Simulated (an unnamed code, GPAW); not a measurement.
# WSeS (model structure): what the settings do to the optical spectrum, part 2 of 2

Aim: to see which settings the spectrum of WSeS (model structure) depends on. The structure is a model built here, which may or may not match a known phase. The cell is first relaxed with the unnamed code.

GPAW 26.7.0; DFT, RPBE, plane-wave PAW (GPAW data sets), scalar-relativistic, RPA, optical limit.

So far. Step 3 (Ground state): There is a gap, 1.87 eV on this mesh (points off the mesh can give less), so no carriers' term is needed. Step 6 (Scissors of 1.5 eV): The static polarisability goes from 6.09 to 4.42 Å and the strongest peak, at 4.01 eV before, now lies at 4.53 eV.

**7. Broadening, 0.5 eV**

Only the lines' width or shape changes, not the transitions.

File df.py:

```python
from gpaw.response.df import DielectricFunction

df = DielectricFunction('full.gpw', frequencies={'type': 'nonlinear', 'domega0': 0.03, 'omega2': 8},
                        ecut=50,
                        eta=0.5,
                        nbands=46,
                        truncation='2D',
                        txt='df.txt')
for direction in ['x']:
    df.get_polarizability(xc='RPA', direction=direction, filename=f'df_{direction}.csv')
```

The run is started by

```sh
> OMP_NUM_THREADS=1 python df.py
```

Numbers of over 12 decimals in the logs are rounded to 6 here.

Log:

```text
Using integrator: PointIntegrator
NonLinearFrequencyDescriptor(from 0.000 to 97.120 eV, 538 points)
Nonperiodic BCs:  [False False  True]
Using integrator: PointIntegrator
NonLinearFrequencyDescriptor(from 0.000 to 97.120 eV, 538 points)
Nonperiodic BCs:  [False False  True]

Calculating chi0 body with:
    Ground state adapter containing:
    Number of spins: 1
    Number of kpoints: 576
    Number of irreducible kpoints: 61
    Number of completely occupied states: 13
    Number of partially occupied states: 13

    Linear response parametrization:
    q_c: [0.0, 0.0, 0.0]
[...]
Calculating chi0 optical extensions with:
    Ground state adapter containing:
    Number of spins: 1
    Number of kpoints: 576
    Number of irreducible kpoints: 61
    Number of completely occupied states: 13
    Number of partially occupied states: 13

    Linear response parametrization:
    Number of frequency points: 538
    Planewave cutoff: 50.0
    Number of bands: 46
    Number of planewaves: 125
    Broadening (eta): 0.5
Integrating chi0 head and wings.

Symmetries of q_c:
    Direct symmetries (Uq -> q): 6
    Indirect symmetries (TUq -> q): 6
In total 12 allowed symmetries.

61 groups of equivalent kpoints. 89.409722% reduction.

Integral kind: spectral function wings
```

Read-outs, printed or worked out from the files:

| Quantity | Value |
| --- | --- |
| static polarisability along x | 5.960 Å |
| strongest absorbance peak | 4.131 eV |
| peak absorbance | 13.61 % |

The absorbance of the free sheet has structure finer than the step of the table below, so its rows give means over 0.5 eV, whole bins alone (the curve runs from 0 to 17.1 eV). Peaks (eV: height): base run 3.02: 16.9, 4.02: 17.2, 6.44: 14.6, 10.95: 11.1; broadening, 0.5 eV 4.11: 13.6.

The runs together. Table of absorbance of the free sheet by photon energy; means over each step:

```
photon energy (eV)  base run (%)  broadening, 0.5 eV (%)
               0.5        0.0214                  0.0973
               1.0         0.113                   0.460
               1.5         0.997                    1.50
               2.0          3.23                    3.59
               2.5          8.06                    7.17
               3.0          15.4                    11.1
               3.5          14.2                    12.7
               4.0          16.1                    13.5
               4.5          14.3                    13.3
               5.0          12.7                    12.7
               5.5          13.2                    12.6
               6.0          12.8                    12.6
               6.5          13.9                    12.6
               7.0          12.7                    11.7
               7.5          8.81                    10.2
               8.0          9.36                    9.60
               8.5          8.24                    9.18
               9.0          9.01                    9.23
               9.5          9.52                    9.50
              10.0          9.68                    9.66
              10.5          10.1                    9.85
              11.0          10.7                    9.92
              11.5          9.87                    9.58
              12.0          9.03                    9.06
              12.5          8.60                    8.56
              13.0          8.11                    8.02
              13.5          6.74                    7.32
              14.0          6.71                    6.96
              14.5          6.76                    6.69
              15.0          5.91                    6.20
              15.5          5.60                    5.79
              16.0          4.98                    5.35
              16.5          4.38                    4.92
```

The static polarisability goes from 6.09 to 5.96 Å and the strongest peak goes from 4.01 to 4.13 eV.

**8. Tetrahedron sum**

Another way to do the sum over the zone.

df.py: that of step 7 with these lines changed.

```diff
@@ -4,5 +4,6 @@
                         ecut=50,
-                        eta=0.5,
+                        eta=0.1,
                         nbands=46,
                         truncation='2D',
+                        integrationmode='tetrahedron integration',
                         txt='df.txt')
```

The run is started by

```sh
> OMP_NUM_THREADS=1 python df.py
```

Log:

```text
Using integrator: TetrahedronIntegrator
NonLinearFrequencyDescriptor(from 0.000 to 97.120 eV, 538 points)
Nonperiodic BCs:  [False False  True]
Using integrator: TetrahedronIntegrator
NonLinearFrequencyDescriptor(from 0.000 to 97.120 eV, 538 points)
Nonperiodic BCs:  [False False  True]

Calculating chi0 body with:
    Ground state adapter containing:
    Number of spins: 1
    Number of kpoints: 576
    Number of irreducible kpoints: 61
    Number of completely occupied states: 13
    Number of partially occupied states: 13

    Linear response parametrization:
[...]
61 groups of equivalent kpoints. 89.409722% reduction.

Calculating chi0 optical extensions with:
    Ground state adapter containing:
    Number of spins: 1
    Number of kpoints: 576
    Number of irreducible kpoints: 61
    Number of completely occupied states: 13
    Number of partially occupied states: 13

    Linear response parametrization:
    Number of frequency points: 538
    Planewave cutoff: 50.0
    Number of bands: 46
    Number of planewaves: 125
    Broadening (eta): 0.1
Integrating chi0 head and wings.

Symmetries of q_c:
    Direct symmetries (Uq -> q): 6
    Indirect symmetries (TUq -> q): 6
In total 12 allowed symmetries.

61 groups of equivalent kpoints. 89.409722% reduction.
```

Numbers from this step:

* static polarisability along x: 5.827 Å
* strongest absorbance peak: 3.981 eV
* peak absorbance: 17.92 %

The tetrahedron sum gives smoother curves; where it departs from the point sum, at least one of the two isn't converged on this mesh.

The absorbance of the free sheet has structure finer than the step of the table below, so its rows give means over 0.5 eV, whole bins alone (the curve runs from 0 to 17.1 eV). Peaks (eV: height): base run 3.02: 16.9, 4.02: 17.2, 6.44: 14.6, 10.95: 11.1; tetrahedron sum 3.02: 16.6, 3.98: 17.9, 6.93: 15.0, 10.95: 11.4.

The runs together. The absorbance of the free sheet by photon energy; means over each step:

| photon energy (eV) | base run (%) | tetrahedron sum (%) |
| --- | --- | --- |
| 0.5 | 0.0214 | 0.0170 |
| 1.0 | 0.113 | 0.0799 |
| 1.5 | 0.997 | 0.324 |
| 2.0 | 3.23 | 2.20 |
| 2.5 | 8.06 | 7.92 |
| 3.0 | 15.4 | 15.4 |
| 3.5 | 14.2 | 14.5 |
| 4.0 | 16.1 | 16.3 |
| 4.5 | 14.3 | 14.8 |
| 5.0 | 12.7 | 13.0 |
| 5.5 | 13.2 | 12.9 |
| 6.0 | 12.8 | 12.7 |
| 6.5 | 13.9 | 13.8 |
| 7.0 | 12.7 | 13.1 |
| 7.5 | 8.81 | 8.94 |
| 8.0 | 9.36 | 9.03 |
| 8.5 | 8.24 | 8.19 |
| 9.0 | 9.01 | 9.21 |
| 9.5 | 9.52 | 9.65 |
| 10.0 | 9.68 | 9.60 |
| 10.5 | 10.1 | 10.5 |
| 11.0 | 10.7 | 10.9 |
| 11.5 | 9.87 | 10.1 |
| 12.0 | 9.03 | 9.24 |
| 12.5 | 8.60 | 8.91 |
| 13.0 | 8.11 | 8.29 |
| 13.5 | 6.74 | 6.89 |
| 14.0 | 6.71 | 6.61 |
| 14.5 | 6.76 | 6.76 |
| 15.0 | 5.91 | 5.79 |
| 15.5 | 5.60 | 5.57 |
| 16.0 | 4.98 | 4.93 |
| 16.5 | 4.38 | 4.43 |

The static polarisability goes from 6.09 to 5.83 Å and the strongest peak goes from 4.01 to 3.98 eV.

**9. Fewer bands**

Transitions reach only as high as the empty bands summed, and the bands left out also lower the static response.

df.py: that of step 8 with these lines changed.

```diff
@@ -5,5 +5,4 @@
                         eta=0.1,
-                        nbands=46,
+                        nbands=24,
                         truncation='2D',
-                        integrationmode='tetrahedron integration',
                         txt='df.txt')
```

The run is started by

```sh
> OMP_NUM_THREADS=1 python df.py
```

Log:

```text
Using integrator: PointIntegrator
NonLinearFrequencyDescriptor(from 0.000 to 85.358 eV, 526 points)
Nonperiodic BCs:  [False False  True]
Using integrator: PointIntegrator
NonLinearFrequencyDescriptor(from 0.000 to 85.358 eV, 526 points)
Nonperiodic BCs:  [False False  True]

Calculating chi0 body with:
    Ground state adapter containing:
    Number of spins: 1
    Number of kpoints: 576
    Number of irreducible kpoints: 61
    Number of completely occupied states: 13
    Number of partially occupied states: 13

    Linear response parametrization:
    q_c: [0.0, 0.0, 0.0]
[...]
Calculating chi0 optical extensions with:
    Ground state adapter containing:
    Number of spins: 1
    Number of kpoints: 576
    Number of irreducible kpoints: 61
    Number of completely occupied states: 13
    Number of partially occupied states: 13

    Linear response parametrization:
    Number of frequency points: 526
    Planewave cutoff: 50.0
    Number of bands: 24
    Number of planewaves: 125
    Broadening (eta): 0.1
Integrating chi0 head and wings.

Symmetries of q_c:
    Direct symmetries (Uq -> q): 6
    Indirect symmetries (TUq -> q): 6
In total 12 allowed symmetries.

61 groups of equivalent kpoints. 89.409722% reduction.

Integral kind: spectral function wings
```

This step gave:

* static polarisability along x: 5.923 Å
* strongest absorbance peak: 4.008 eV
* peak absorbance: 17.24 %

The runs together. Absorbance of the free sheet against photon energy; read off at these points:

| photon energy (eV) | base run (%) | fewer bands (%) |
| --- | --- | --- |
| 0.00 | 0 | 0 |
| 0.50 | 0.0191 | 0.0189 |
| 1.00 | 0.103 | 0.102 |
| 1.50 | 0.698 | 0.688 |
| 2.00 | 3.15 | 3.10 |
| 2.50 | 8.29 | 8.16 |
| 3.00 | 16.8 | 16.8 |
| 3.50 | 14.0 | 14.1 |
| 4.00 | 17.2 | 17.2 |
| 4.50 | 14.7 | 14.7 |
| 5.00 | 12.0 | 11.9 |
| 5.17 | 13.9 | 13.9 |
| 5.50 | 13.2 | 13.2 |
| 6.00 | 12.5 | - |
| 6.50 | 14.6 | - |
| 6.93 | 14.4 | - |
| 7.00 | 14.1 | - |
| 7.50 | 8.98 | - |
| 8.00 | 9.57 | - |
| 8.50 | 8.20 | - |
| 9.00 | 9.28 | - |
| 9.50 | 9.59 | - |
| 10.00 | 9.54 | - |
| 10.50 | 10.00 | - |
| 11.00 | 11.1 | - |
| 11.50 | 10.1 | - |
| 12.00 | 8.89 | - |
| 12.50 | 8.75 | - |
| 13.00 | 7.97 | - |
| 13.50 | 6.73 | - |
| 14.00 | 6.66 | - |
| 14.50 | 6.79 | - |
| 15.00 | 5.87 | - |
| 15.50 | 5.68 | - |
| 16.00 | 4.93 | - |
| 16.50 | 4.34 | - |
| 17.00 | 3.82 | - |

The static polarisability goes from 6.09 to 5.92 Å and the strongest peak stays at 4.01 eV.

**10. The ladder**

The runs compared:

| no. | run | static polarisability along x (Å) | strongest absorbance peak (eV) |
| --- | --- | --- | --- |
| 1 | dielectric function, RPA | 6.088 | 4.007 |
| 2 | scissors of 1.5 eV | 4.415 | 4.528 |
| 3 | broadening, 0.5 eV | 5.960 | 4.131 |
| 4 | tetrahedron sum | 5.827 | 3.981 |
| 5 | fewer bands | 5.923 | 4.008 |

**11. Outcome**

```yaml
static_polarisability_along_x: 6.09 Å
strongest_absorbance_peak: 4.01 eV
peak_absorbance: 17.2 %
```

In words: The static polarisability moves most in “scissors of 1.5 eV” (-27 %), “tetrahedron sum” (-4 %) and “fewer bands” (-3 %). In the base run the highest peak of the absorbance is 17.2 % of normally incident light, at 4.01 eV (E ∥ x, up to 17 eV). Across the runs of step 10 the static polarisability along x runs from 4.42 Å (scissors of 1.5 eV) to 6.09 Å (dielectric function, RPA). Excitons and phonon-assisted transitions are missing; RPBE gaps are as a rule too small, which pulls the onset down and the polarisability up. Spin-orbit coupling is left out although heavy atoms are present. The sum runs over mesh points, so small or evenly spaced maxima can still be ripples of the mesh. The curves end at 17 eV, about where the summed bands run out. GPAW gives the polarisability directly, with the Coulomb interaction cut off across the sheet. In this version of GPAW the matrix elements of the optical limit are incomplete, which can lower ε − 1 by up to a tenth where first-row anions or d states rule, and shift it by more in d metals.

[Machine, clock and banner lines and Python warnings are left out of the logs.]

[Logs are printed without paths, hosts, clocks, repeated set-up lines and the standing remarks that a program may print on its own settings, such as how far it seeks lower states.]

[Hosts, paths, dates, database ids (printed as entryN), source tags and the programs' standing remarks are cut or masked in the printed files.]
